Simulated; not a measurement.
# Calculated records

Some values are withheld and marked by numbers in brackets.

```cif
data_ru
_symmetry_space_group_name_H-M 'P6_3/mmc'
_symmetry_Int_Tables_number 194
_cell_length_a 2.7195
_cell_length_b 2.7195
_cell_length_c 4.2964
_cell_angle_alpha 90.000
_cell_angle_beta 90.000
_cell_angle_gamma 120.000
_cell_volume 27.52
loop_
_atom_site_label
_atom_site_type_symbol
_atom_site_symmetry_multiplicity
_atom_site_Wyckoff_symbol
_atom_site_fract_x
_atom_site_fract_y
_atom_site_fract_z
_atom_site_occupancy
Ru1 Ru 2 c 0.33333 0.66667 0.25000 1
_calc_subject 'Ru (P6_3/mmc): electron–phonon coupling and resistivity'
_calc_method 'DFT PBE, scalar-relativistic, plane waves, PAW; PAW set soft_1'
_calc_program 'unnamed code'
_calc_settings_of_one_run 'cutoff 420 eV, 24×24×12 k-mesh, Methfessel-Paxton occupations, smearing width 0.2 eV, 48×48×24 scattering mesh, 8×8×4 q-mesh, PAW set soft 1'
_calc_cost '8 runs, 22 min in all on 1 × NVIDIA GB200 with 16 threads of Arm Neoverse V2, shared host (the runs of this entry)'
_calc_notes 'In the run quoted no mode is imaginary at the wavevectors of the 8×8×4 mesh; wavevectors off that mesh are interpolated. Only scattering by harmonic phonons counts; impurities, grain boundaries and thermal expansion are left out.'
_calc_run 'PBE, q 8×8×4, k 24×24×12, scattering 48×48×24'
_calc_coupling_constant_lambda '0.457'
_calc_log_mean_phonon_energy_omega_log '23.1 meV'
_calc_states_at_the_fermi_level '0.828 states/eV/spin/cell'
_calc_resistivity_at_300_k '[1]'
_calc_drude_plasma_energy '8.34, 8.34, 9.3 eV (xx, yy, zz)'
_calc_resistivity_times_mean_free_path '5.18, 5.18, 3.85 × 10⁻¹⁶ Ω m² (xx, yy, zz)'
_calc_hall_coefficient_at_300_k '18, 18, 19 (field along x, y, z) × 10⁻¹¹ m³/C'
_calc_change_between_its_two_finest_scattering_meshes 'λ 1 %'
_calc_time_of_that_run '14 min'
```

```cif
data_lubi
_symmetry_space_group_name_H-M 'Fm-3m'
_symmetry_Int_Tables_number 225
_cell_length_a 6.1348
_cell_length_b 6.1348
_cell_length_c 6.1348
_cell_angle_alpha 90.000
_cell_angle_beta 90.000
_cell_angle_gamma 90.000
_cell_volume 230.89
loop_
_atom_site_label
_atom_site_type_symbol
_atom_site_symmetry_multiplicity
_atom_site_Wyckoff_symbol
_atom_site_fract_x
_atom_site_fract_y
_atom_site_fract_z
_atom_site_occupancy
Lu1 Lu 4 b 0.50000 0.00000 0.00000 1
Bi1 Bi 4 a 0.00000 0.00000 0.00000 1
_calc_subject 'Electron–phonon scattering in LuBi (Fm-3m)'
_calc_method 'DFT PBEsol, scalar-relativistic, plane waves, PAW; PAW set soft_1'
_calc_program 'unnamed code'
_calc_settings_of_one_run 'cutoff 420 eV, 16×16×16 k-mesh, Methfessel-Paxton occupations, smearing width 0.2 eV, 28×28×28 scattering mesh, 4×4×4 q-mesh, PAW set soft 1'
_calc_cost '7 runs, 2.5 min in all on 1 × NVIDIA GB200 with 16 threads of Arm Neoverse V2, shared host (the runs of this entry)'
_calc_notes 'No spin–orbit coupling, which matters for Bi. By the run’s own test, which takes the component that moves most, the resistivity at 300 K moves by 9 % between its two finest scattering meshes, so it is not converged. In the run quoted no mode is imaginary at the wavevectors of the 4×4×4 mesh; wavevectors off that mesh are interpolated. Only scattering by harmonic phonons counts; impurities, grain boundaries and thermal expansion are left out.'
_calc_run 'PBEsol, q 4×4×4, k 16×16×16, scattering 28×28×28'
_calc_coupling_constant_lambda '0.128'
_calc_log_mean_phonon_energy_omega_log '10.0 meV'
_calc_states_at_the_fermi_level '0.156 states/eV/spin/cell'
_calc_resistivity_at_300_k '20.3 μΩ cm'
_calc_drude_plasma_energy '2.82 eV'
_calc_resistivity_times_mean_free_path '47.5 × 10⁻¹⁶ Ω m²'
_calc_hall_coefficient_at_300_k '149 × 10⁻¹¹ m³/C'
_calc_change_between_its_two_finest_scattering_meshes 'λ 2 %, resistivity at 300 K 9 %'
_calc_time_of_that_run '49 s'
```

Q: Give the missing entries.

[1] resistivity at 300 K (Ru (P6_3/mmc)): 7.35, 7.35, 5.71 μΩ cm (xx, yy, zz). The high-temperature form ρ = 2π k_B T λ_tr/(ħ ε₀ ω_p²) gives 8.40 μΩ cm along x at 300 K, against 7.35 from the Boltzmann equation.

[Logs are printed without paths, hosts, clocks, repeated set-up lines and the standing remarks that a program may print on its own settings, such as how far it seeks lower states.]

[Hosts, paths, dates, database ids (printed as entryN), source tags and the programs' standing remarks are cut or masked in the printed files.]
